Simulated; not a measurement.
# Si3N4 (P6_3/m): Ti_Si, q = 0, part 2 of 2

One charge state (0) of a substitutional impurity in Si3N4 (P6_3/m), run in a cell of 126 host atoms with 1 Si taken out and 1 Ti put in.

Plane-wave PAW DFT, PBEsol; relaxation and single points of a defect supercell.

So far: Set-up; Relaxing the atoms, PBEsol.

### Step 3. Single point

Level of this step: plane-wave PAW DFT, PBEsol; single point of a neutral defect supercell on the structure relaxed with PBEsol; PAW set soft_1.

Defect states can disperse in a cell of this size, so the energy is taken again at a 2×2×2 shifted mesh, on the relaxed structure. This run also reports how far each state near the gap is spread.

The sampling is now a 2×2×2 shifted mesh.

File q0.point/input.yaml:

```yaml
crystal:
  checkpoint: "../q0.relax.run"
  host: checkpoint
basis:
  ecutwfc: 420
  xc_grid: 2
hamiltonian:
  xc: pbesol
  pseudopotentials: { kind: paw, paw: { folder: soft_1 }, xc_functional: pbe }
kpoints:
  mp_grid: { grid: [2, 2, 2], shift: [0.5, 0.5, 0.5] }
scf:
  occupations: { method: fermi_dirac, width: 0.01 }
  max_iter: 60
output:
  forces: true
  eigenvalues: true
  charged_corrections:
    epsilon: [4.29, 4.29, 4.37]
    static_epsilon: [8.29, 8.29, 8.25]
    defect_position: [0.352834, 0.473222, 0.583333]
  eigenstates: { localisation: true }
  populations: true
  band_densities: [{ bands: [v1, v1] }, { bands: [c1, c1] }]
  write_density: true
  write_potential: true
  volumetric_format: npy
checkpoint:
  read: "../q0.relax.run"
  write: "../q0.point.run"
  compress: false
  write_wavefunctions: false
  write_every: 100000
```

Started as:

```console
$ dft run input.yaml --threads 4 --pin off --max-ram 15073MiB --backend cpu --events-out ev --progress --plain --runs-dir out
```

Numbers of over 12 decimals in the logs are rounded to 6 here.

The program printed:

```text
[...]
crystal.checkpoint: the structure is that of <dir>, a `relax` run, at its step 6: its result, under pbesol at a charge of 0 e; 126 atoms read, 0 with a starting moment; crystal.structure_sha256 for this input is
[...]
Crystal: 126 atoms, lattice volume = 1318.628 Å³
Basis set: ecut = 420 eV, 25805 PW (Γ), exchange–correlation on 180×180×120 points (8 copies of the dense FFT grid, shifted against one another)
Bands: 418, of which v1, the nominal top of the filled ones, is band 292 counted from 1 (291 counted from 0)
Symmetry: 1 space group operations
[...]
k-points: 4 of 8 (time reversal used)
[...]
SCF iter   5: F=-62816.468668 eV  HF=-62816.468668 eV  |F-HF|=1.39e-8  |Δ(HF+E_count)|=   4.78e-9  Δρ=9.23e-7  dr2=1.78e-8  ethr=1.71e-11  ⟨swp⟩=14.8  Hψ=10373  notcnv=0
SCF 1 converged in 5 iterations: F = -62816.468668 eV  dr2 = 1.78e-8
[...]
SCF converged after 5 iterations
Free energy (F): -62816.468668 eV
[...]
Internal energy: -62816.468668 eV  (E = F + TS)
E sigma→0 (E₀):  -62816.468668 eV
Fermi energy:    9.446572 eV
[...]
--- Forces (eV/Å), atoms counted from 1 ---
  atom   1  Si    -0.00174013     0.00606190    -0.00085087
  atom   2  Si     0.00375894     0.00076885     0.00977310
  [... 41 atoms left out ...]
  atom  44  Ti    -0.00229774    -0.00420360     0.00104249
  [... 7 atoms left out ...]
  atom  52  Si     0.00047199    -0.00323968    -0.00029995
  [... 3 atoms left out ...]
  atom  56  Si     0.01058804    -0.00771352     0.00117692
  [... 5 atoms left out ...]
  atom  62  N     -0.01419350     0.00754174    -0.00098040
  [... 4 atoms left out ...]
  atom  67  N     -0.01372056    -0.00921819    -0.00342504
  [... 3 atoms left out ...]
  atom  71  N      0.00750514     0.00277322    -0.00030196
  [... 11 atoms left out ...]
  atom  83  N      0.00272416     0.00605845     0.00074052
  [... 2 atoms left out ...]
  atom  86  Si     0.00407103     0.00151892    -0.00934631
  [... 26 atoms left out ...]
  atom 113  N      0.01125935     0.00552071     0.00406055
  [... 13 atoms left out ...]
  max |Σ_I F_I| component: 1.67e-5 eV/Å
--- Band table (eV) ---
[...]
[... further k-points left out ...]
--- Löwdin populations: 126 sites ---
  site symbol       q [e]
     0     Si      2.6434
     1     Si      2.6611
  [... 41 atoms left out ...]
    43     Ti     10.7921
  [... 7 atoms left out ...]
    51     Si      2.6541
  [... 3 atoms left out ...]
    55     Si      2.6591
  [... 5 atoms left out ...]
    61      N      5.8627
  [... 4 atoms left out ...]
    66      N      5.8488
  [... 3 atoms left out ...]
    70      N      5.8601
  [... 11 atoms left out ...]
    82      N      5.8996
  [... 2 atoms left out ...]
    85     Si      2.6611
  [... 26 atoms left out ...]
   112      N      5.8600
  [... 13 atoms left out ...]
  spilling = 0.013781 (of n_electrons = 584.000000)
--- Band densities, each state counted as filled ---
  window                                       electrons  max residual (eV)  cut levels
  bands: [v1, v1]                               2.000000             1.1e-9           0
  bands: [c1, c1]                               2.000000             3.0e-4           0
```

Run time: 4 min. Hardware: 4 threads of Arm Neoverse V1, shared host; peak memory 9 GiB; 16 min of CPU time.

In the SCF lines HF is the Harris–Foulkes energy and dr2 the Hartree energy of the density residual, in eV; the loop may stop once dr2 is under the threshold and the program's other checks hold. Hψ counts applications of the Hamiltonian.

Under PBEsol at a 2×2×2 shifted mesh the largest force component on this structure is 0.01 eV/Å.

States next to the filling edge at the first k-point, on the run's own zero (eigenstates.tsv). The participation number counts the atoms that a state is spread over, of 126; bands count from 0.

| spin | band | energy (eV) | occupation | participation | largest share on | share |
| --- | --- | --- | --- | --- | --- | --- |
| both | 286 | 7.670 | 2.00 | 66.5 | N62 | 0.03 |
| both | 287 | 7.683 | 2.00 | 69.6 | N124 | 0.03 |
| both | 288 | 7.816 | 2.00 | 31.4 | N20 | 0.08 |
| both | 289 | 7.829 | 2.00 | 29.5 | N103 | 0.06 |
| both | 290 | 7.898 | 2.00 | 78.6 | N25 | 0.02 |
| both | 291 | 7.949 | 2.00 | 60.0 | N19 | 0.03 |
| both | 292 | 10.849 | 0.00 | 2.1 | Ti44 | 0.68 |
| both | 293 | 11.261 | 0.00 | 2.3 | Ti44 | 0.65 |
| both | 294 | 11.672 | 0.00 | 4.0 | Ti44 | 0.48 |
| both | 295 | 12.018 | 0.00 | 3.6 | Ti44 | 0.51 |
| both | 296 | 12.293 | 0.00 | 4.1 | Ti44 | 0.48 |

Under PBEsol at the first k-point of a 2×2×2 shifted mesh, the highest filled state is spread over 60 of 126 atoms, and the lowest empty one, 2.90 eV above it, is spread over 2 of 126 atoms.

Löwdin populations of the atoms near the centre, and their excess over far atoms of the same element, which can also hold differences between inequivalent host sites (the log counts sites from 0):

```csv
atom,distance from the centre (Å),electrons,excess
Ti44,0.07,10.792,-
N67,1.81,5.849,-0.056
N62,1.87,5.863,-0.042
N71,1.89,5.860,-0.045
N113,1.90,5.860,-0.045
Si2,2.94,2.661,0.017
Si86,2.94,2.661,0.017
N83,3.03,5.900,-0.005
```

Smooth density of the highest filled band in the ab plane at fractional z = 0.583, through the centre, with atoms of Si and Ti and N within 0.45 Å of it.

Ten steps, logarithmic in the rise over the least value, from '0' (0.00 × 1e-2 Å⁻³) to '9' (1.89 × 1e-2 Å⁻³), each cell a mean:
```
0000000001122210001112368631111110000
0000000000111111112321232122201100111
1110010012210000011111110022100024543
1111210356511100111102332011000368863
1122113698753101113437752000001389741
1221024679852000258989741011025897311
4421111466420001368856411111136764212
9631101232100001345301012220023211147
8421111100000000111000122210000112257
1122011100110000000000011111112332123
0121000134321012000012210000001111111
0011013677534553000357522100111111332
0011124886235651003699764101113446763
0011037984224421024679863000136989852
1210257653124531011256420000358955420
3210122211268741101222100001245311112
2110001122479631101110000000011000122
1101123322454212101100110001000000011
0000011112220012100024432011001001221
1000111112321011001478752111210146641
2011123446531011002699631012211479865
1000258888520010036995211121013468974
0002479765201210247763113542111256631
0002354211122210123210159962111222100
```
Columns run along a (13.2 Å), rows up along b (13.2 Å). Atoms in or near the plane, at fractional coordinates: Si at (0.02, 0.81), Ti at (0.36, 0.48), Si at (0.69, 0.14), Si at (0.19, 0.21), Si at (0.53, 0.88), Si at (0.86, 0.55), Si at (0.12, 0.65), Si at (0.45, 0.31), Si at (0.79, 0.98), N at (0.00, 0.67), N at (0.33, 0.32), N at (0.67, 0.00), N at (0.21, 0.46), N at (0.55, 0.12) and more.

Smooth density of the lowest empty band in the ab plane at fractional z = 0.583, through the centre, with atoms of Si and Ti and N within 0.45 Å of it.

Values in units of 1e-1 Å⁻³, 13 rows by 16 columns, each cell a mean:
```
0.0 0.0 0.0 0.0 0.0 0.0 0.0 0.0 0.0 0.0 0.0 0.0 0.0 0.0 0.0 0.0
0.0 0.0 0.0 0.0 0.0 0.0 0.0 0.0 0.0 0.0 0.0 0.0 0.0 0.0 0.0 0.0
0.0 0.0 0.0 0.0 0.0 0.0 0.0 0.0 0.0 0.0 0.0 0.0 0.0 0.0 0.0 0.0
0.0 0.0 0.0 0.0 0.0 0.0 0.0 0.0 0.0 0.0 0.0 0.0 0.0 0.0 0.0 0.0
0.0 0.0 0.0 0.0 0.0 0.0 0.0 0.1 0.1 0.0 0.0 0.0 0.0 0.0 0.0 0.0
0.0 0.0 0.0 0.1 0.0 0.1 1.9 1.5 0.2 0.0 0.0 0.0 0.0 0.0 0.0 0.0
0.0 0.0 0.1 0.5 0.1 5.3 6.8 0.5 0.0 0.0 0.0 0.0 0.0 0.0 0.0 0.0
0.0 0.0 0.2 0.3 2.4 5.5 0.7 0.0 0.0 0.0 0.0 0.0 0.0 0.0 0.0 0.0
0.0 0.0 0.1 0.0 0.2 0.2 0.1 0.0 0.0 0.0 0.0 0.0 0.0 0.0 0.0 0.0
0.0 0.0 0.0 0.0 0.1 0.1 0.1 0.0 0.0 0.0 0.0 0.0 0.0 0.0 0.0 0.0
0.0 0.0 0.0 0.0 0.0 0.0 0.0 0.0 0.0 0.0 0.0 0.0 0.0 0.0 0.0 0.0
0.0 0.0 0.0 0.0 0.0 0.0 0.0 0.0 0.0 0.0 0.0 0.0 0.0 0.0 0.0 0.0
0.0 0.0 0.0 0.0 0.0 0.0 0.0 0.0 0.0 0.0 0.0 0.0 0.0 0.0 0.0 0.0
```
Columns run along a (13.2 Å), rows up along b (13.2 Å). Atoms in or near the plane, at fractional coordinates: Si at (0.02, 0.81), Ti at (0.36, 0.48), Si at (0.69, 0.14), Si at (0.19, 0.21), Si at (0.53, 0.88), Si at (0.86, 0.55), Si at (0.12, 0.65), Si at (0.45, 0.31), Si at (0.79, 0.98), N at (0.00, 0.67), N at (0.33, 0.32), N at (0.67, 0.00), N at (0.21, 0.46), N at (0.55, 0.12) and more.

Electrostatic potential energy in the ab plane at fractional z = 0.583, through the centre, with atoms of Si and Ti and N within 0.45 Å of it. With pseudopotentials it is smooth inside the atoms' cores, unlike the true potential.

Values in eV, 13 rows by 16 columns, each cell a mean:
```
 13  11  10  10  12  12  12  10  -3  -7 -16 -11 -18  -7  11  13
 -6  -4  10  12   8   8   9  -9 -16  -9  10   6   5  10   8   9
-16  -6  10 -13 -22  10  10  -2 -18  -9  12  12   9  -9 -29 -15
-16   2  -7  -9   8  13  13   9 -20  -1  12  12  11   2   4  -5
-20 -18 -18   5  13  13  13  11   9  11  13  12  12   9   3 -19
  5  -7   4  12  13   7  -1   6  11  12  10  10   6 -14 -20   4
 12  10   6 -18  -5 -26 -27   5   5 -19   4  10   0 -17 -11  10
 12  10  -3 -14  -3 -19  -2   6 -11 -11  12  13  11 -16 -23  10
 13  12  12  10   0 -29 -11 -17  -9  11  13  13  12   5   8  13
 10  11   0 -15  -8  -4 -13 -12   7  13  13  10   9  10  12  12
  9   6 -20 -14   6  11   9   9   4  -1  -4 -18   0  12   3   0
 12   9  -4 -27   3  13  11   6 -26 -14 -20 -12   7   3 -30  -2
 13  13   0  -7  10  13  12  11   9   8 -17 -14 -10 -15   6  13
```
Columns run along a (13.2 Å; values clipped at the 3rd and 97th percentile), rows up along b (13.2 Å). Atoms in or near the plane, at fractional coordinates: Si at (0.02, 0.81), Ti at (0.36, 0.48), Si at (0.69, 0.14), Si at (0.19, 0.21), Si at (0.53, 0.88), Si at (0.86, 0.55), Si at (0.12, 0.65), Si at (0.45, 0.31), Si at (0.79, 0.98), N at (0.00, 0.67), N at (0.33, 0.32), N at (0.67, 0.00), N at (0.21, 0.46), N at (0.55, 0.12) and more.

### Step 4. Results

```json
{
 "charge": "0",
 "total moment": "none, the run has no spin polarisation",
 "energy gained in the first finished relaxation of this state as set up": "5.97 eV, from the randomly displaced start",
 "largest displacement from the ideal sites": "0.16 Å",
 "neighbours of Ti44": "N 1.87, N 1.87, N 1.88, N 1.88, Si 2.94, Si 2.94, N 2.97 Å",
 "move of Ti44 off its site": "0.07 Å",
 "highest filled state at the first k-point": "spread over 60 of 126 atoms",
 "lowest empty state at the first k-point": "2.90 eV above it, spread over 2 of 126 atoms"
}
```

**Reading.** At charge 0 the cell relaxes by 5.97 eV from its start (a figure that depends in part on that start) in its first finished relaxation; after the last one (PBEsol) atoms stand up to 0.16 Å from the ideal sites; at the first k-point the highest filled state is spread over 60 of 126 atoms and the lowest empty one lies 2.90 eV above it. place-levels (PBEsol) holds charge 0 at 0 μB, and puts (0/−1) at 3.13 eV above the valence top, with a gap of 4.19 eV. The energy fell by 5.965 eV from the randomly displaced start; against the sites as typed, N71 ends farthest off, by 0.16 Å, once the mean shift is taken out. What this leaves open: the images are only 8.7 Å apart; PBEsol makes the gap too small and tends to spread out bound carriers.

[Logs are printed without paths, hosts, clocks, repeated set-up lines and the standing remarks that a program may print on its own settings, such as how far it seeks lower states.]

[Hosts, paths, dates, database ids (printed as entryN), source tags and the programs' standing remarks are cut or masked in the printed files.]

[A defect's name tells the site on which it was built; relaxed atoms can leave that site.]

[For some hosts the program warned that the k-mesh of the response run may be too coarse for force constants and the static dielectric constant; such warnings are not shown here.]
